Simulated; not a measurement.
# KF (Fm-3m): F_i (8-fold void), q = +1, part 2 of 2

Aim: the structure, spin and electronic states of F_i (8-fold void) in KF (Fm-3m) with charge +1. The model is a cell of 54 host atoms with 1 F put in.

Plane-wave PAW DFT, PBEsol and HSE06; relaxation and single points of a defect supercell at fixed charge in a uniform background.

So far. Step 2 (Relaxation, PBEsol): Among the atoms that came to bonding distance: F32–F55 1.72 Å (from 2.30); F44–F55 1.73 Å (from 2.30).

### 3. Relaxation, HSE06

Level of this step: plane-wave PAW DFT, HSE06; relaxation of all atoms of a supercell at fixed charge in a uniform background; PAW set soft_1.

A change of functional changes the forces, most of all where a carrier localises, so the structure is relaxed again under HSE06.

The sampling is now the zone centre alone.

qp1.hrelax/input.yaml reads:

```yaml
crystal:
  checkpoint: "../qp1.relax_smeared.run"
  host: checkpoint
total_charge: 1
basis:
  ecutwfc: 420
  xc_grid: 2
hamiltonian:
  xc: hse06
  pseudopotentials: { kind: paw, paw: { folder: soft_1 } }
kpoints:
  mp_grid: { grid: [1, 1, 1] }
scf:
  occupations: { method: fermi_dirac, width: 0.01 }
  max_iter: 80
output:
  forces: true
  charged_corrections:
    epsilon: 2.02
    static_epsilon: 6.21
    defect_position: [0.75, 0.75, 0.083333]
relax:
  f_tol: 0.03
  max_steps: 40
  escape_saddle: false
checkpoint:
  read: "../qp1.relax_smeared.run"
  write: "../qp1.hrelax.run"
  compress: false
  write_wavefunctions: true
  write_every: 100000
```

Started as:

```sh
$ dft run input.yaml --threads 8 --pin off --max-ram 18841MiB --backend cpu --events-out ev --progress --plain --runs-dir out
```

Numbers of over 12 decimals in the logs are rounded to 6 here.

Log:

```text
[...]
Warning: checkpoint.read: hamiltonian.xc differs: saved pbesol, current hse06; the SCF iterates under this deck's functional from the saved state
crystal.checkpoint: the structure is that of <dir>, a `relax` run, at its step 12: its result, under pbesol at a charge of 1 e; 55 atoms read, 0 with a starting moment; this deck's functional is hse06; crystal.structure_sha256 for this input is
exact exchange: scf.exx.singularity resolves to wigner_seitz, which cuts the screened interaction at the faces of the exchange supercell's Wigner-Seitz cell, so that each pair interacts once, at the shortest of its separations (the periodic images that this [...]
[...]
Crystal: 55 atoms, lattice volume = 1009.949 Å³
Basis set: ecut = 420 eV, 19795 PW (Γ), exchange–correlation on 160×160×160 points (8 copies of the dense FFT grid, shifted against one another)
Bands: 274, of which v1, the nominal top of the filled ones, is band 219 counted from 1 (218 counted from 0)
Symmetry: 1 space group operations
[...]
k-points: 1
[...]
iter 1 solved again at ethr=7.38e-4 eV; its pass at ethr=1.00e-1 eV (dr2=3.23e0 eV) is discarded
[...]
SCF iter  10: F=-64223.882444 eV  HF=-64223.882443 eV  |F-HF|=3.56e-8  |Δ(HF+E_count)|=   2.26e-7  Δρ=2.22e-6  dr2=2.21e-8  ethr=1.21e-10  ⟨swp⟩=5.0  Hψ=652  notcnv=0  defer=1
SCF 1 converged in 10 iterations: F = -64223.882444 eV  dr2 = 2.21e-8
[...]
Exchange kernel: α = 0.2500, screened, ω = 0.2079 Å⁻¹, Wigner–Seitz truncation, v(0) = 920.7640 eV·Å³, q-mesh 1×1×1, nearest image of the exchange supercell L = 11.26 Å, pair-density grid 45×45×45, without the augmentation charges, whose exchange is taken in [...]
Frozen-core exchange: fock
[...]
SCF iter   1: F=—  HF=-64241.642038 eV  |F-HF|=—  |Δ(HF+E_count)|=         —  Δρ=8.37e-3  dr2=7.88e-1  ethr=9.67e-5  ⟨swp⟩=5.0  Hψ=1383  notcnv=0
eigensolver tolerance schedule calibrated: the retry pair's looser diagonalisation under-reported the residual by θ = 0.41 (0.14/decade); [...]
SCF iter   2: F=—  HF=-64241.462504 eV  |F-HF|=—  |Δ(HF+E_count)|=   1.80e-1  Δρ=6.85e-3  dr2=2.85e-1  ethr=8.89e-5  ⟨swp⟩=4.0  Hψ=805  notcnv=0
[...]
SCF iter   9: F=-64241.502546 eV  HF=-64241.502543 eV  |F-HF|=3.20e-6  |Δ(HF+E_count)|=   1.02e-5  Δρ=2.61e-5  dr2=8.01e-6  ethr=6.68e-9  ⟨swp⟩=4.0  Hψ=508  notcnv=0
SCF 2 stopped early in 9 iterations: F = -64241.502546 eV  dr2 = 8.01e-6
  Residual-converged pass: ⟨swp⟩=3.0  Hψ=703  notcnv=0  max |occ|·‖R‖ = 4.8e-6 eV (tolerance 6.7e-6 eV)  dr2=7.95e-6  dr2_onsite=2.84e-7  max |Δocc| = 0.0e0
hybrid outer 1: dexx = +1.178e-1 eV, tail = 1.76e-4 eV
SCF iter   1: F=—  HF=-64241.503679 eV  |F-HF|=—  |Δ(HF+E_count)|=         —  Δρ=6.88e-5  dr2=3.63e-5  ethr=2.00e-7  ⟨swp⟩=9.0  Hψ=745  notcnv=0
[...]
SCF iter   6: F=-64241.503677 eV  HF=-64241.503677 eV  |F-HF|=2.30e-8  |Δ(HF+E_count)|=   1.27e-7  Δρ=1.69e-6  dr2=5.70e-8  ethr=3.86e-12 (applied; sched 1.44e-12)  ⟨swp⟩=4.0  Hψ=628  notcnv=0
SCF 3 converged in 6 iterations: F = -64241.503677 eV  dr2 = 5.70e-8
[...]
hybrid outer 2: dexx = +2.689e-6 eV, tail = 1.67e-7 eV, Δε = 1.46e-3 eV (about 5.18e-5 eV left of the loop's levels), ΔF = 1.32e-2 eV/Å (tail 2.07e-3)
relax step   1: F+E_penalty+E_count = -64241.50367732 eV  Δ(F+E_penalty+E_count) = +0.000e0 eV  max|allowed force component| = 4.322e-1 eV/Å  Δτ_max = 0.0000 Å  (25 SCF iters, accepted)
[...]
relax step   2: F+E_penalty+E_count = -64241.52638897 eV  Δ(F+E_penalty+E_count) = -2.271e-2 eV  max|allowed force component| = 1.627e-1 eV/Å  Δτ_max = 0.0322 Å  (15 SCF iters, dr2 threshold 1.17e-5 eV, accepted)
relax step   3: F+E_penalty+E_count = -64241.53071696 eV  Δ(F+E_penalty+E_count) = -4.328e-3 eV  max|allowed force component| = 2.983e-2 eV/Å  Δτ_max = 0.0188 Å  (18 SCF iters, dr2 threshold 1.65e-6 eV, accepted)
[...]
relax step   4: F+E_penalty+E_count = -64241.53071696 eV  Δ(F+E_penalty+E_count) = -3.347e-10 eV  max|allowed force component| = 2.986e-2 eV/Å  Δτ_max = 0.0000 Å  (4 SCF iters, accepted)
hybrid SCF converged: 2 outer / 4 inner (+0 warm-up), last move |dexx| = 1.18e-10 eV, tail = 1.56e-9 eV
Stability not checked: this state was not tested for a lower state beside it, because the functional holds exact exchange (a hybrid, or Hartree-Fock), whose exchange loop this test does not read (fock_operator; see scf.lower_state_search)
Free energy (F): -64241.530717 eV
[...]
Internal energy: -64241.530717 eV  (E = F + TS)
E sigma→0 (E₀):  -64241.530717 eV
Fermi energy:    1.554637 eV
[...]
--- Forces (eV/Å), atoms counted from 1 ---
  atom   1  K      0.00235380     0.00235755     0.00152173
  atom   2  F     -0.00104515     0.00107873    -0.00053938
  [... 10 atoms left out ...]
  atom  13  K     -0.00787817     0.00770816    -0.00194290
  [... 10 atoms left out ...]
  atom  24  F     -0.00324337    -0.00086716    -0.00293694
  [... 7 atoms left out ...]
  atom  32  F      0.02526836    -0.02551371    -0.00015477
  [... 4 atoms left out ...]
  atom  37  K      0.00694190    -0.00701701    -0.00046966
  [... 6 atoms left out ...]
  atom  44  F     -0.02957897     0.02986142    -0.00022133
  [... 4 atoms left out ...]
  atom  49  K      0.00920329     0.00617692     0.00072142
  atom  50  F     -0.00438010    -0.00430797     0.00299400
  atom  51  K     -0.00576579    -0.00915175     0.00068453
  [... 2 atoms left out ...]
  atom  54  F      0.00424142     0.00429720     0.00302355
  atom  55  F     -0.00171923     0.00159749    -0.00029385
  max |Σ_I F_I| component: 4.48e-5 eV/Å
--- Charged-cell corrections in eV (Makov–Payne, q = +1.000 e, ε = 6.210) ---
[...]
E_corr1          = +0.333762  (monopole, q²α_M/2εL)
[...]
--- Band table (eV) ---
[...]
guard bands above this table: 25 of the run's 274 bands. The solve was not asked for them (output.publish_guard_bands: true or output.eigenvalues: true publishes all)
--- Relaxed structure (4 steps of the walk, 4 accepted, 0 SCFs on fresh bases) ---
  F+E_penalty+E_count = -64241.53071696 eV   max|allowed force component| = 2.986e-2 eV/Å
  atoms:
    - { symbol: K, position: [0.000867, 0.000734, 0.003648] }
    - { symbol: F, position: [0.168256, 0.168494, 0.165543] }
    [... 10 atoms left out ...]
    - { symbol: K, position: [2.024944072365198e-5, 0.678391, -0.005282] }
    [... 10 atoms left out ...]
    - { symbol: F, position: [0.503368, 0.162968, 0.837274] }
    [... 7 atoms left out ...]
    - { symbol: F, position: [0.517423, 0.819290, 0.165586] }
    [... 4 atoms left out ...]
    - { symbol: K, position: [0.678453, -5.1297685798090686e-5, -0.005281] }
    [... 6 atoms left out ...]
    - { symbol: F, position: [0.816038, 0.520678, 0.165532] }
    [... 4 atoms left out ...]
    - { symbol: K, position: [0.668784, 0.667899, -0.049916] }
    - { symbol: F, position: [0.831518, 0.831377, 0.175192] }
    - { symbol: K, position: [0.668783, 0.667896, 0.381066] }
    [... 2 atoms left out ...]
    - { symbol: F, position: [0.831518, 0.831375, 0.829755] }
    - { symbol: F, position: [0.666486, 0.670243, 0.165552] }
```

Elapsed: 2.8 min, on 8 threads of Arm Neoverse V2, shared host; peak memory 2.1 GiB; 21 min of CPU time.

Relaxation path:

```
step  energy less that of the first step (eV)  largest force component (eV/Å)
   1                                   0.0000                          0.4322
   2                                  -0.0227                          0.1627
   3                                  -0.0270                          0.0298
   4                                  -0.0270                          0.0299
```

The atoms that moved most (Å):

```csv
atom,dx,dy,dz,length
F32,-0.036,0.036,0.001,0.051
F44,0.023,-0.023,0.000,0.032
K19,0.004,0.017,0.000,0.017
K21,-0.016,-0.004,0.000,0.017
K9,-0.004,-0.016,0.000,0.016
K7,0.015,0.004,0.000,0.016
K49,-0.011,-0.010,0.001,0.015
K51,0.010,0.011,0.001,0.014
```

The largest force component ends at 0.0299 eV/Å, within the tolerance of 0.03 eV/Å. The energy fell by 0.03 eV.

Neighbours of F55 at the end:

| atom | distance (Å) |
| --- | --- |
| F32 | 1.679 |
| F44 | 1.684 |
| K51 | 2.427 |
| K49 | 2.427 |
| F26 | 3.245 |
| F54 | 3.245 |
| F28 | 3.245 |
| F50 | 3.245 |
| K37 | 3.256 |
| K33 | 3.257 |
| K13 | 3.280 |
| K45 | 3.281 |

### 4. Levels and charges at this geometry

The energy is taken again at one point at (¼, ¼, ¼), on the same structure. This run also reports how far each state near the gap is spread.

The sampling is now one point at (¼, ¼, ¼).

qp1.hybq/input.yaml reads:

```yaml
crystal:
  checkpoint: "../qp1.hrelax.run"
  host: checkpoint
total_charge: 1
basis:
  ecutwfc: 420
  xc_grid: 2
hamiltonian:
  xc: hse06
  pseudopotentials: { kind: paw, paw: { folder: soft_1 } }
kpoints:
  mp_grid: { grid: [1, 1, 1], shift: [0.25, 0.25, 0.25] }
scf:
  occupations: { method: fermi_dirac, width: 0.01 }
  max_iter: 80
output:
  forces: true
  charged_corrections:
    epsilon: 2.02
    static_epsilon: 6.21
    defect_position: [0.75, 0.75, 0.083333]
  eigenvalues: true
  eigenstates: { localisation: true }
  populations: true
checkpoint:
  read: "../qp1.hrelax.run"
  write: "../qp1.hybq.run"
  compress: false
  write_wavefunctions: false
  write_every: 100000
```

Log:

```text
[...]
Warning: kpoints.mp_grid.shift: disabling space-group detection — at a shift other than 0 and half a step a hybrid functional's run that is held to the crystal's symmetry can end above its lowest state, and by default nothing tells of it, so the full k-mesh [...]
[...]
Crystal: 55 atoms, lattice volume = 1009.949 Å³
Basis set: ecut = 420 eV, 19795 PW (Γ), exchange–correlation on 160×160×160 points (8 copies of the dense FFT grid, shifted against one another)
Bands: 274, of which v1, the nominal top of the filled ones, is band 219 counted from 1 (218 counted from 0)
Symmetry: 1 space group operations
k-points: 1
[...]
Stability of the state it starts from, as read at its close in the unpolarized treatment: not read, because the functional holds exact exchange (a hybrid, or Hartree-Fock), whose exchange loop this test does not read (fock_operator)
[...]
[... 2 atoms left out ...]
  atom  54  F      0.00419195     0.00424629     0.00318606
  atom  55  F     -0.00177892     0.00165610    -0.00029456
  max |Σ_I F_I| component: 4.74e-5 eV/Å
--- Charged-cell corrections in eV (Makov–Payne, q = +1.000 e, ε = 2.020 of the electrons, 6.210 with the ions) ---
[...]
E_corr1          = +1.026070  (monopole, q²α_M/2εL)
  F Makov-Payne    = n/a  (the rows are of the electrons' constant alone; dft place-levels tells what screens the charge)
[...]
--- Band table (eV) ---
[...]
--- Löwdin populations: 55 sites ---
  site symbol       q [e]
     0      K      8.1244
     1      F      7.8023
  [... 10 atoms left out ...]
    12      K      8.1252
  [... 10 atoms left out ...]
    23      F      7.8030
  [... 7 atoms left out ...]
    31      F      7.3707
  [... 4 atoms left out ...]
    36      K      8.1252
  [... 6 atoms left out ...]
    43      F      7.3762
  [... 4 atoms left out ...]
    48      K      8.1210
    49      F      7.8030
    50      K      8.1211
  [... 2 atoms left out ...]
    53      F      7.8030
    54      F      7.0333
  spilling = 0.004082 (of n_electrons = 438.000000)
[key lines of the parts left out:]
Free energy (F): -64241.538527 eV
Fermi energy:    1.540002 eV
```

The job ended after 2.8 min (8 threads; peak memory 2.6 GiB).

The column dr2 measures how far the density is from self-consistency, as an energy; F and HF (Harris–Foulkes) agree once it is small.

Under HSE06 at one point at (¼, ¼, ¼) the largest force component on this structure is 0.03 eV/Å.

From eigenstates.tsv, first k-point; energies on the run's zero. The participation number counts the atoms that a state is spread over, of 55; bands count from 0.

| spin | band | energy (eV) | occupation | participation | largest share on | share |
| --- | --- | --- | --- | --- | --- | --- |
| both | 213 | 0.107 | 2.00 | 19.5 | F52 | 0.09 |
| both | 214 | 0.119 | 2.00 | 9.6 | F30 | 0.20 |
| both | 215 | 0.125 | 2.00 | 19.1 | F52 | 0.09 |
| both | 216 | 0.140 | 2.00 | 19.2 | F18 | 0.07 |
| both | 217 | 0.146 | 2.00 | 15.2 | F52 | 0.13 |
| both | 218 | 0.158 | 2.00 | 19.3 | F52 | 0.07 |
| both | 219 | 2.918 | 0.00 | 2.9 | F55 | 0.44 |
| both | 220 | 8.629 | 0.00 | 53.8 | F44 | 0.03 |
| both | 221 | 9.960 | 0.00 | 52.4 | F44 | 0.03 |
| both | 222 | 10.421 | 0.00 | 27.8 | F44 | 0.09 |
| both | 223 | 10.584 | 0.00 | 48.7 | F28 | 0.03 |

Under HSE06 at one point at (¼, ¼, ¼), the highest filled state is spread over 19 of 55 atoms, and the lowest empty one, 2.76 eV above it, is spread over 3 of 55 atoms.

Valence electrons by atom (Löwdin), nearest atoms first, with the excess over far atoms of the same element, which can also hold differences between inequivalent host sites (the log counts sites from 0):

```csv
atom,distance from the centre (Å),electrons,excess
F55,1.30,7.033,-0.770
F44,2.11,7.376,-0.427
F32,2.14,7.371,-0.432
K37,2.30,8.125,0.000
K13,2.30,8.125,0.000
F54,2.33,7.803,0.000
F50,2.34,7.803,0.000
K49,2.75,8.121,-0.004
```

From the caveats of place-levels on the HSE06 run of this state at one point at (¼, ¼, ¼), each cut to its opening words:

- charge +1: how wide its charge is, is not read beside other atoms or cores, and a band state would take no correction
- charge +1: its displacements don't fall off away from the defect: farther atoms stand 0.056 Å off the host's places

### 5. Results

* charge: +1
* total moment: none, the run has no spin polarisation
* energy gained in the first finished relaxation of this state as set up: 1.32 eV, from the start as set up
* largest displacement from the places given at the start (HSE06): 1.33 Å, counted against the far atoms
* neighbours of F55 (HSE06): F 1.68, F 1.68, K 2.43, K 2.43, F 3.24, F 3.24, F 3.25, F 3.25, K 3.26, K 3.26, K 3.28, K 3.28 Å
* correction by place-levels, image charge and alignment (HSE06): 0.44 eV
* highest filled state at the first k-point: spread over 19 of 55 atoms
* lowest empty state at the first k-point: 2.76 eV above it, spread over 3 of 55 atoms

In words: At charge +1 the cell relaxes by 1.32 eV from its start (a figure that depends in part on that start) in its first finished relaxation; after the last one (HSE06) atoms stand up to 1.33 Å from the places given at the start; at the first k-point the highest filled state is spread over 19 of 55 atoms and the lowest empty one lies 2.76 eV above it. place-levels (HSE06) holds charge +1 at 0 μB, and puts (+1/0) at 0.44 eV above the valence top, with a gap of 8.30 eV. The energy fell by 1.316 eV from the randomly displaced start; against the sites as typed, F55 ends farthest off, by 1.30 Å, once the mean shift is taken out. F55 ends 1.30 Å from where it was put, so the defect's name tells the start alone. Under HSE06, first to last step the energy falls by 0.027 eV; the largest move, 0.05 Å, is that of F32. Fixed occupations did not converge here, and a width of 0.01 eV did. Limits: one k-point off the zone centre stands for the whole zone.

[Logs are printed without paths, hosts, clocks, repeated set-up lines and the standing remarks that a program may print on its own settings, such as how far it seeks lower states.]

[Hosts, paths, dates, database ids (printed as entryN), source tags and the programs' standing remarks are cut or masked in the printed files.]

[A defect's name tells the site on which it was built; relaxed atoms can leave that site.]

[For some hosts the program warned that the k-mesh of the response run may be too coarse for force constants and the static dielectric constant; such warnings are not shown here.]
